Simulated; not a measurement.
# Direct or indirect: ZnH2O2 sheet (P-3m1)

```xyz
5
Lattice="3.2379 0.0000 0.0000 -1.6189 2.8041 0.0000 0.0000 0.0000 18.9900" Properties=species:S:1:pos:R:3 pbc="T T T"
Zn    0.0000    1.8694    9.4950
O     0.0000    0.0000   10.5227
O     1.6189    0.9347    8.4673
H     0.0000    0.0000   11.4898
H     1.6189    0.9347    7.5002
```

Method: PBE, independent particles, without spin-orbit coupling, line width 0.05 eV (Gaussian). The band structure gives a fundamental gap of 2.37 eV. The spectrum of vertical transitions near the edge:

| E (eV) | absorbance (%), E ∥ xy |
| --- | --- |
| 1.92 | 0.00 |
| 2.04 | 0.00 |
| 2.16 | 0.00 |
| 2.28 | 0.00 |
| 2.40 | 0.03 |
| 2.52 | 0.09 |
| 2.64 | 0.14 |
| 2.76 | 0.19 |
| 2.88 | 0.23 |
| 3.00 | 0.27 |
| 3.12 | 0.54 |
| 3.24 | 0.87 |
| 3.36 | 1.99 |
| 3.48 | 2.21 |
| 3.60 | 2.03 |
| 3.72 | 1.87 |
| 3.84 | 1.72 |
| 3.96 | 1.59 |
| 4.08 | 1.47 |
| 4.20 | 1.38 |
| 4.32 | 1.29 |

Q: Is the gap direct or indirect, and about where do vertical transitions set in?

A: Direct: the band path has its least direct gap at the fundamental one, 2.37 eV, and the curves rise from there. Lines are broadened by 0.05 eV, which spreads the edge. Along the first axis the transitions at the gap are weak, so the curve there climbs slowly.

Note: cells built here by substitution need not match a known phase.

What the underlying runs cost (PBE, ZnH2O2, 5 atoms, k-mesh 9×9×1, cutoff 420 eV), all on 4 threads of AMD EPYC 9R45 (Zen 5), shared host:

| run | dense mesh | wall time |
| --- | --- | --- |
| cell relaxation | – | 3.6 s |
| SCF and bands | – | 0.82 s |
| SCF and optical response | 15×15×1 | 6.2 s |

[Logs are printed without paths, hosts, clocks, repeated set-up lines and the standing remarks that a program may print on its own settings, such as how far it seeks lower states.]
